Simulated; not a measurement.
# MgIn2S4 (Fd-3m): band gap by G0W0 on PBEsol

Wanted: the gap of MgIn2S4 (Fd-3m) with a many-body correction, and the time that it takes.

Calculated with an electronic-structure code; PBEsol, then G0W0 on it, plane waves, PAW.

### 1. Starting point

Symmetry: Fd-3m, No. 227, cubic system. The conventional cell has a = 10.687 Å, b = 10.687 Å, c = 10.687 Å, α = 90.00°, β = 90.00°, γ = 90.00°. Nearest to Mg lie 4 S at 2.48 Å. Nearest to In lie 6 S at 2.58 Å. Nearest to S lie 1 Mg at 2.48 Å and 3 In at 2.58 Å. Farther neighbours and most contacts between anions are not listed.

The cell and positions come from the Crystallography Open Database and are kept as given unless a step says otherwise. The default PAW set here is soft_2. Its files were made with PBE.

### 2. Bands along the symmetry lines

Levels along a band path and on the mesh show where this functional puts the band edges.

This step: DFT, PBEsol, plane waves, PAW.

input.yaml reads:

```yaml
crystal:
  lattice:
    - [0.0, 5.3435, 5.3435]
    - [5.3435, 0.0, 5.3435]
    - [5.3435, 5.3435, 0.0]
  atoms:
    - { symbol: Mg, position: [0.0, 0.0, 0.0] }
    - { symbol: Mg, position: [0.25, 0.25, 0.25] }
    - { symbol: In, position: [0.625, 0.625, 0.625] }
    - { symbol: In, position: [0.125, 0.625, 0.625] }
    - { symbol: In, position: [0.625, 0.625, 0.125] }
    - { symbol: In, position: [0.625, 0.125, 0.625] }
    - { symbol: S, position: [0.384, 0.384, 0.384] }
    - { symbol: S, position: [0.402, 0.866, 0.866] }
    - { symbol: S, position: [0.384, 0.384, 0.848] }
    - { symbol: S, position: [0.866, 0.402, 0.866] }
    - { symbol: S, position: [0.848, 0.384, 0.384] }
    - { symbol: S, position: [0.866, 0.866, 0.866] }
    - { symbol: S, position: [0.384, 0.848, 0.384] }
    - { symbol: S, position: [0.866, 0.866, 0.402] }
kpoints:
  mp_grid: { grid: [4, 4, 4] }
  band_path:
    path:
      - [[0.0, 0.0, 0.0], [0.5, 0.0, 0.5], [0.625, 0.25, 0.625]]
      - [[0.375, 0.375, 0.75], [0.0, 0.0, 0.0], [0.5, 0.5, 0.5], [0.5, 0.25, 0.75], [0.5, 0.0, 0.5]]
    npoints: 10
hamiltonian:
  xc: pbesol
scf:
  occupations: { method: fermi_dirac, width: 0.02 }
  n_extra_bands: 8
output:
  eigenvalues: true
  write_density: true
  write_potential: true
  elf: true
  volumetric_format: npy
```

On the command line:

```sh
$ dft run input.yaml --threads 3 --pin off --max-ram 64512MiB --backend cuda --events-out ev --progress --plain --runs-dir out --devices 1 --max-vram 24GiB  # rebuilt from the run's record
```

Numbers of over 12 decimals in the logs are rounded to 6 here.

Output:

```text
scf.n_extra_bands = 8 over 60 filled bands (N_el = 120.0): the run solves 68 bands
GPUs: using 1 of 1 available (devices: 1).
Engine: dft, x86_64-unknown-linux-gnu
Pseudopotentials: kind: paw
Pseudopotential: Mg, paw, valence charge 10, recommended cutoff 420 eV (normal), Mg.paw
Pseudopotential: In, paw, valence charge 13, recommended cutoff 420 eV (normal), In.paw
Pseudopotential: S, paw, valence charge 6, recommended cutoff 420 eV (normal), S.paw
Functional definition: PBEsol
  exchange = pbesol_x
  correlation = pbesol_c
device memory: the entry about to start is reckoned to put 5.9 GiB on a device that reports 65.3 GiB free (of which the cap on the GPU budget leaves the run 24.0 GiB)
GPU FFT provider: cuFFT
GPU libraries: cuBLAS 13.8.2, cuFFT 12.4.0, cuSOLVER 12.3.4
Crystal: 14 atoms, lattice volume = 305.146 Å³
Basis set: ecut = 420 eV, 5961 PW (Γ)
Bands: 68, of which v1, the nominal top of the filled ones, is band 60 counted from 1 (59 counted from 0)
Symmetry: 48 space group operations
Space group: Fd-3m (ITA 227), of the structure as read, at distance tolerance 6.7e-5 Å
k-points: 8 of 64
Non-local potential: Mg, projectors of the file, l = 0: 3, l = 1: 2, l = 2: 1
Non-local potential: In, projectors of the file, l = 0: 2, l = 1: 2, l = 2: 2, l = 3: 2
Non-local potential: S, projectors of the file, l = 0: 2, l = 1: 2, l = 2: 2
PAW form: soft (Blöchl's): semilocal exchange-correlation on the pseudo side does not see the compensation charge
PAW frozen core: Mg, regenerated for the run's functional, and the local potential with it (the file was generated under x = pbe(κ = 0.804, μ = 0.219515), c = pbe(β = 0.066725))
PAW frozen core: In, regenerated for the run's functional, and the local potential with it (the file was generated under x = pbe(κ = 0.804, μ = 0.219515), c = pbe(β = 0.066725))
PAW frozen core: S, regenerated for the run's functional, and the local potential with it (the file was generated under x = pbe(κ = 0.804, μ = 0.219515), c = pbe(β = 0.066725))
PAW one-centre angular grid: Mg, 110 points (default); XC on 64 Gauss nodes
PAW one-centre angular grid: In, 590 points (default); XC on 64 Gauss nodes
PAW one-centre angular grid: S, 110 points (default); XC on 64 Gauss nodes
Initial density: superposition of atomic densities (neutral atoms: chi_scale 0, normalization atom), corrected by the library's trained network
Initial wavefunctions: pseudopotential atomic-orbital guess
GPU buffer pool allocated for 157464 grid points (all kernels)
GPU transforms: local potential and band sums: pruned to the plane-wave sphere, on 50×54×54
Functional: x = pbesol(κ = 0.804, μ = 0.123457), c = pbesol(β = 0.046)
SCF iter   1: F=—  HF=-33016.681208 eV  |F-HF|=—  |Δ(HF+E_count)|=         —  Δρ=4.98e-3  dr2=1.01e-1  ethr=1.77e-3  ⟨swp⟩=9.4  Hψ=2473  notcnv=0
preconditioner: auto → Resta (q_TF=auto, 2.335 Å⁻¹)  ε∞=4.2  [insulator: Δε(μ)=1.777 eV  Ē_g=12.047 eV  σ=0.020 eV  W_gap=1.00  n_scr=58 (ndim 8)  ℏωp=21.7 eV  f_vac=0.027  D(μ)=0.00/eV (n_scr^D=0)  ε∞_Penn≈4.2]
SCF iter   2: F=—  HF=-33016.653348 eV  |F-HF|=—  |Δ(HF+E_count)|=   2.79e-2  Δρ=2.06e-3  dr2=1.71e-2  ethr=8.45e-5  ⟨swp⟩=2.1  Hψ=861  notcnv=0  defer=32
SCF iter   3: F=—  HF=-33016.649154 eV  |F-HF|=—  |Δ(HF+E_count)|=   4.19e-3  Δρ=4.21e-4  dr2=4.71e-4  ethr=1.43e-5  ⟨swp⟩=2.4  Hψ=858  notcnv=0  defer=32
SCF iter   4: F=—  HF=-33016.649417 eV  |F-HF|=—  |Δ(HF+E_count)|=   2.64e-4  Δρ=8.67e-5  dr2=4.45e-5  ethr=3.93e-7  ⟨swp⟩=2.8  Hψ=919  notcnv=0  defer=32
SCF iter   5: F=—  HF=-33016.649611 eV  |F-HF|=—  |Δ(HF+E_count)|=   1.94e-4  Δρ=2.94e-5  dr2=3.49e-6  ethr=3.71e-8  ⟨swp⟩=2.4  Hψ=912  notcnv=0  defer=32
SCF iter   6: F=—  HF=-33016.649615 eV  |F-HF|=—  |Δ(HF+E_count)|=   4.18e-6  Δρ=6.58e-6  dr2=1.98e-7  ethr=2.91e-9  ⟨swp⟩=2.0  Hψ=768  notcnv=0  defer=32
SCF iter   7: F=-33016.649615 eV  HF=-33016.649615 eV  |F-HF|=1.75e-8  |Δ(HF+E_count)|=   2.16e-7  Δρ=1.90e-6  dr2=1.79e-8  ethr=8.33e-11  ⟨swp⟩=8.6  Hψ=1576  notcnv=0
SCF 1 converged in 7 iterations: F = -33016.649615 eV  dr2 = 1.79e-8
  greatest PAW one-centre occupation: 1.000 electrons in one spin orbital (limit 2), on the Mg atom at site 1 (counted from 0), in its partial waves of l = 0
device memory: the entry about to start is reckoned to put 11.5 GiB on a device that reports 65.3 GiB free (of which the cap on the GPU budget leaves the run 24.0 GiB)
NSCF: frozen V_eff on 62 k-points, pencils in batches of 32, up to order 300
SCF converged after 7 iterations
Free energy (F): -33016.649615 eV
Harris-Foulkes:  -33016.649615 eV  (|F-HF|=1.75e-8)
Internal energy: -33016.649615 eV  (E = F + TS)
E sigma→0 (E₀):  -33016.649615 eV
Fermi energy:    7.050355 eV
--- Per-component energies (eV) ---
  E_band       = -890.207793
  E_kinetic    = 1992.409635
  E_local      = -9800.231872  (includes V_loc(G=0)·N_el)
  E_nonlocal   = 1903.608919
  E_hartree    = 3757.672238
  E_xc         = -1680.740038
  E_vxc        = -1174.597923  (∫ρ·V_xc dr)
  E_paw        = -21586.941412  (= ΣΔE_a)
  E_vpaw       = -1326.741962  (= ΣTr[D̂ρ^β])
  E_aug_tail   = 0.000110  (compensation charges beyond the density's cutoff)
  E_ewald      = -7603.984125
  E_core_change = 1.556929  (= ΣΔE_core)
  E_smearing   = -0.000000  (= −TS)
  E_closure    = -0.000000  (closes the sum)
  Σ components = -33016.649615   (vs F -33016.649615, Δ=0.00e0)
--- Band table (eV; the first three rows and the last of 8) ---
  k-point 0: bands = [... 56 lower, 5.9242, 6.1260, 6.1260, 6.1260, 7.9649, 7.9649, 7.9649, 8.1522, ... 4 higher]
  k-point 1: bands = [... 56 lower, 5.7188, 5.9500, 6.0437, 6.0437, 8.4719, 8.5263, 8.5263, 9.0659, ... 4 higher]
  k-point 2: bands = [... 56 lower, 5.6782, 5.7563, 6.0492, 6.0492, 9.2521, 9.2521, 9.3926, 9.4574, ... 4 higher]
  k-point 7: bands = [... 56 lower, 5.4264, 5.4264, 5.8308, 5.8308, 9.7825, 9.7825, 9.8408, 9.8408, ... 4 higher]
```

The job ended after 4.7 s (1 × NVIDIA H100 80GB HBM3 (shared by 3 runs) with 3 threads of AMD EPYC 7R13 (Zen 3), shared host; peak memory 1.1 GiB; 7.4 s of CPU time).

Numbers from this step:

* filled bands: 60
* gap: 1.839 eV
* valence top at: Γ
* conduction bottom at: Γ
* least direct gap: 1.839 eV

Over mesh and path the gap is 1.839 eV, direct, at k = Γ.

The electronic bands at the labelled points (eV, zero at the top of the highest nominally filled band):

| point | band 57 | band 58 | band 59 | band 60 | band 61 | band 62 | band 63 | band 64 |
| --- | --- | --- | --- | --- | --- | --- | --- | --- |
| Γ | -0.20 | 0.00 | 0.00 | 0.00 | 1.84 | 1.84 | 1.84 | 2.03 |
| halfway | -0.37 | -0.37 | -0.17 | -0.05 | 2.37 | 2.72 | 2.72 | 3.21 |
| X | -0.42 | -0.42 | -0.13 | -0.13 | 3.46 | 3.46 | 3.72 | 3.72 |
| halfway | -0.52 | -0.46 | -0.22 | -0.11 | 3.48 | 3.52 | 3.71 | 3.72 |
| U | -0.78 | -0.53 | -0.40 | -0.07 | 3.45 | 3.62 | 3.68 | 3.74 |
| jump to K | -0.78 | -0.53 | -0.40 | -0.07 | 3.45 | 3.62 | 3.68 | 3.74 |
| halfway | -0.44 | -0.39 | -0.24 | -0.08 | 2.61 | 2.63 | 2.65 | 3.25 |
| Γ | -0.20 | 0.00 | 0.00 | 0.00 | 1.84 | 1.84 | 1.84 | 2.03 |
| halfway | -0.41 | -0.18 | -0.08 | -0.08 | 2.35 | 2.40 | 2.40 | 2.94 |
| L | -0.45 | -0.37 | -0.08 | -0.08 | 3.13 | 3.13 | 3.27 | 3.33 |
| halfway | -0.62 | -0.53 | -0.31 | -0.12 | 3.30 | 3.39 | 3.49 | 3.62 |
| W | -0.70 | -0.70 | -0.30 | -0.30 | 3.66 | 3.66 | 3.71 | 3.71 |
| halfway | -0.56 | -0.56 | -0.20 | -0.20 | 3.55 | 3.55 | 3.72 | 3.72 |
| X | -0.42 | -0.42 | -0.13 | -0.13 | 3.46 | 3.46 | 3.72 | 3.72 |

Valence density in the ac plane at fractional y = 0.384, with atoms of S within 0.2 Å of it. It is the smooth field of the valence electrons, not physical close to the nuclei.

Ten even steps from '0' (0.0 e/Å³) to '9' (1.1 e/Å³), each cell a mean:
```
000025886310001489952
100026999730001498785
410015964862000378379
520013784894100148889
521001489995200024798
311000136764210001344
110000012332100000011
000001000111000100000
000011211000001221000
000013443100012454200
000025897410013699631
000026988841013798873
200015963873102694496
310013796894101388698
410001379984200147998
310111135653110013565
110011011221100001122
000001000000000000000
000000000000000110000
000011110000001122100
000013432000001355410
```
Columns run along a (7.6 Å), rows up along c (7.6 Å). Atoms in or near the plane, at fractional coordinates: S at (0.38, 0.38), S at (0.38, 0.85), S at (0.87, 0.87), S at (0.85, 0.38).

ELF in the ac plane at fractional y = 0.384, with atoms of S within 0.2 Å of it. It is the smooth field of the valence electrons, not physical close to the nuclei.

Values, 11 rows by 16 columns, each cell a mean:
```
0.40 0.08 0.26 0.73 0.85 0.77 0.78 0.76 0.38 0.08 0.28 0.73 0.80 0.59 0.67 0.75
0.77 0.34 0.14 0.52 0.81 0.48 0.16 0.66 0.77 0.35 0.14 0.52 0.80 0.50 0.24 0.72
0.80 0.50 0.16 0.18 0.49 0.75 0.68 0.73 0.81 0.54 0.17 0.17 0.46 0.75 0.77 0.81
0.47 0.26 0.12 0.13 0.15 0.24 0.43 0.57 0.54 0.31 0.13 0.13 0.14 0.22 0.38 0.50
0.05 0.05 0.16 0.43 0.56 0.48 0.28 0.15 0.12 0.11 0.22 0.47 0.56 0.45 0.23 0.08
0.16 0.05 0.31 0.72 0.83 0.77 0.74 0.60 0.24 0.11 0.40 0.76 0.79 0.76 0.76 0.53
0.66 0.21 0.21 0.70 0.85 0.47 0.18 0.66 0.67 0.24 0.25 0.71 0.67 0.17 0.47 0.84
0.85 0.40 0.06 0.24 0.68 0.85 0.66 0.73 0.83 0.51 0.15 0.34 0.72 0.71 0.65 0.86
0.73 0.37 0.05 0.08 0.12 0.47 0.72 0.76 0.70 0.44 0.16 0.12 0.24 0.50 0.69 0.76
0.20 0.12 0.09 0.11 0.11 0.13 0.16 0.21 0.18 0.10 0.11 0.22 0.25 0.18 0.14 0.18
0.04 0.05 0.28 0.66 0.77 0.75 0.57 0.25 0.04 0.04 0.26 0.63 0.76 0.73 0.54 0.24
```
Columns run along a (7.6 Å), rows up along c (7.6 Å). Atoms in or near the plane, at fractional coordinates: S at (0.38, 0.38), S at (0.38, 0.85), S at (0.87, 0.87), S at (0.85, 0.38).

### 3. The quasiparticle correction

G0W0 replaces the xc potential by a self-energy built once from the orbitals of the start. Levels are corrected in the window of bands that the input names, at points of the mesh.

This step: G0W0 on PBEsol, plane waves, PAW.

input.yaml: that of step 2 with these lines changed.

```diff
@@ -21,18 +21,13 @@
 kpoints:
-  mp_grid: { grid: [4, 4, 4] }
-  band_path:
-    path:
-      - [[0.0, 0.0, 0.0], [0.5, 0.0, 0.5], [0.625, 0.25, 0.625]]
-      - [[0.375, 0.375, 0.75], [0.0, 0.0, 0.0], [0.5, 0.5, 0.5], [0.5, 0.25, 0.75], [0.5, 0.0, 0.5]]
-    npoints: 10
+  mp_grid: { grid: [2, 2, 2] }
 hamiltonian:
   xc: pbesol
+  pseudopotentials: { kind: paw, source: dft }
 scf:
-  occupations: { method: fermi_dirac, width: 0.02 }
-  n_extra_bands: 8
-output:
-  eigenvalues: true
-  write_density: true
-  write_potential: true
-  elf: true
-  volumetric_format: npy
+  occupations: { method: fixed }
+gw:
+  n_empty_bands: 3600
+  ecut_chi: 300
+  qp_bands: [v2, c2]
+  qp_kpoints: band_edges
+  screening: { model: contour_deformation }
```

Output:

```text
GPUs: using 1 of 1 available (devices: 1).
[...]
GPU FFT provider: cuFFT
GPU libraries: cuBLAS 13.8.2, cuFFT 12.4.0, cuSOLVER 12.3.4
Crystal: 14 atoms, lattice volume = 305.146 Å³
Basis set: ecut = 710 eV, 13323 PW (Γ)
Bands: 92, of which v1, the nominal top of the filled ones, is band 76 counted from 1 (75 counted from 0)
Symmetry: 48 space group operations
[...]
k-points: 3 of 8
[...]
GPU buffer pool allocated for 421875 grid points (all kernels)
[...]
SCF iter   1: F=—  HF=-46494.306329 eV  |F-HF|=—  |Δ(HF+E_count)|=         —  Δρ=4.06e-2  dr2=3.60e0  ethr=3.10e-3  ⟨swp⟩=5.0  Hψ=876  notcnv=0  defer=33
[...]
SCF iter   9: F=-46493.353962 eV  HF=-46493.353962 eV  |F-HF|=3.55e-9  |Δ(HF+E_count)|=   1.21e-7  Δρ=2.81e-6  dr2=9.40e-9  ethr=6.58e-11  ⟨swp⟩=15.3  Hψ=1349  notcnv=0
SCF 1 converged in 9 iterations: F = -46493.353962 eV  dr2 = 9.40e-9
[...]
NSCF: frozen V_eff on 3 k-points
the band table was solved once the SCF had ended and its energy, with any forces and stress, was formed, with the checks that follow a solve (1175 applications of the Hamiltonian). They found nothing against the state; the energy, forces and stress were not computed again (output.eigenvalues in the input reference)
[...]
G₀W₀ screening: q 1/3
[... further progress lines ...]
[...]
SCF converged after 9 iterations
Free energy (F): -46493.353962 eV
[...]
Internal energy: -46493.353962 eV  (E = F + TS)
E sigma→0 (E₀):  -46493.353962 eV
Fermi energy:    6.841746 eV
[...]
--- Band table (eV) ---
  k-point 0: bands = [... 72 lower, 6.6394, 6.8417, 6.8417, 6.8417, 8.6629, 8.6629, 8.6629, 8.8562, ... 12 higher]
  k-point 1: bands = [... 72 lower, 6.3932, 6.4705, 6.7646, 6.7646, 9.9545, 9.9545, 10.0929, 10.1606, ... 12 higher]
  k-point 2: bands = [... 72 lower, 6.4211, 6.4211, 6.7076, 6.7076, 10.2861, 10.2861, 10.5508, 10.5508, ... 12 higher]
--- G₀W₀: contour deformation, 7 samples at zero and on the imaginary axis and 1 off it, 8 q-points, 3600 empty bands' worth ---
  eigenvalues of the whole cell's RPA ε∞ on this k-mesh (on a slab, of 1 + 4πα/V) = 7.4855, 7.4855, 7.4855; static W/v taken at q = 0 is 0.133591
  bands read: the sum over 3676 bands ends inside a degenerate multiplet in 1 slot, whose members it reads at an even weight; the widest, k=1: bands 3676 to 3677 (counted from 1) at 1/2 each
  gw.qp_kpoints: band_edges: 3 of 3 stored k-points solved, in 1 pass; an edge of the gap read off the rows below is read off those points alone
    ik  band        ε_KS         Σx   Σc(E_QP)       V_xc       Z   E_QP_lin       E_QP  E_QP is
     0    75      6.8417   -18.9296     1.9330   -16.1193  0.7490     5.9507     5.9645  root
     0    76      6.8417   -18.9296     1.9330   -16.1193  0.7490     5.9507     5.9645  root
     0    77      8.6629    -8.1463    -3.8276   -12.1495  0.7923     8.8388     8.8385  root
     0    78      8.6629    -8.1463    -3.8276   -12.1495  0.7923     8.8388     8.8385  root
     1    75      6.7646   -18.8394     1.9218   -16.0466  0.7490     5.8800     5.8937  root
     1    76      6.7646   -18.8394     1.9218   -16.0466  0.7490     5.8800     5.8937  root
     1    77      9.9545    -9.6098    -4.2371   -14.1104  0.7801    10.2189    10.2181  root
     1    78      9.9545    -9.6098    -4.2371   -14.1104  0.7801    10.2189    10.2181  root
     2    75      6.7076   -18.6960     1.9291   -15.8975  0.7486     5.8244     5.8383  root
     2    76      6.7076   -18.6960     1.9291   -15.8975  0.7486     5.8244     5.8383  root
     2    77     10.2861    -9.9262    -4.3518   -14.5486  0.7773    10.5574    10.5567  root
     2    78     10.2861    -9.9262    -4.3518   -14.5486  0.7773    10.5574    10.5567  root
```

Elapsed: 79 s, on 1 × NVIDIA H100 80GB HBM3 (shared by 3 runs) with 3 threads; peak memory 9.8 GiB.

Numbers from this step:

```
bands summed                                    : 3676
RPA ε∞ on this mesh (eigenvalues)               : 7.486, 7.486, 7.486
plane waves in the screening matrix             : 3647
q-points in the mesh                            : 8
G0W0 gap over the corrected points              : 2.874 eV
k of the valence top                            : 0, 0, 0
k of the conduction bottom                      : 0, 0, 0
starting gap on the mesh                        : 1.821 eV
Z at the valence top                            : 0.7490
Z at the conduction bottom                      : 0.7923
least direct G0W0 gap over the corrected points : 2.874 eV
```

Over all 3 irreducible mesh points the G0W0 gap is 2.874 eV, direct, at k = Γ. The PBEsol gap of this run on the mesh is 1.821 eV. The two states that bound the G0W0 gap lie that far apart at the start, so the correction of the gap is 2.874 − 1.821 = +1.053 eV. The start of this run differs from the step before in mesh (4×4×4 and 2×2×2), files (soft_2 PAW and hard PAW) and plane-wave cutoff (420 eV and 710 eV).

Labels follow the order of the start: v1 is the top filled band, c1 the lowest empty one; levels that stay degenerate share a row, the window can cut a multiplet, doubted levels are not marked in this list, bands outside the window were not corrected, and the list may be a part of the corrected levels. The levels before and after the correction (eV, zero at the valence-band top of each column):

|  | conduction bottom | valence top |
| --- | --- | --- |
| Kohn-Sham | 1.82 | 0.00 |
| G0W0 | 2.87 | 0.00 |

|  | level | occupation | energy (eV) |
| --- | --- | --- | --- |
| Kohn-Sham | Γ v2-v1 | 2 | 0.000 |
| Kohn-Sham | Γ c1-c2 | 0 | 1.821 |
| G0W0 | Γ v2-v1 | 2 | 0.000 |
| G0W0 | Γ c1-c2 | 0 | 2.874 |

The parts of the quasiparticle energy for the two states that bound the G0W0 gap, in eV on the run's own scale (QP = start + Σx + Σc − Vxc, with Σc at the quasiparticle energy):

| edge | k | band | start | Σx | Σc | Vxc | Z | QP |
| --- | --- | --- | --- | --- | --- | --- | --- | --- |
| valence top | Γ | 75 | 6.842 | −18.930 | 1.933 | −16.119 | 0.749 | 5.965 |
| conduction bottom | Γ | 77 | 8.663 | −8.146 | −3.828 | −12.149 | 0.792 | 8.838 |

[end of part 1 of 2]

[Paths, hosts, dates, memory and timing lines, banners, echoed tables and standing remarks are left out of the program output.]

[Logs are printed without paths, hosts, clocks, repeated set-up lines and the standing remarks that a program may print on its own settings, such as how far it seeks lower states.]

[Runs of the session that timed out or met a known fault of the program may be left out.]

[Cells called generated may have been cut or substituted from an entry of the Crystallography Open Database or the Materials Project.]

[Hosts, paths, dates, database ids (printed as entryN), source tags and the programs' standing remarks are cut or masked in the printed files.]

[Where an RPA ε∞ is given, it is that of the G0W0 mesh and is not shown converged in it. Names of k-points follow the symmetry that the program found, which can be lower than the space group named. Band edges on a path are those of the sampled points; other points can move an edge, and change direct to indirect where valleys lie close.]

[Hybrid gaps are those of their k-mesh and are not shown converged in it.]
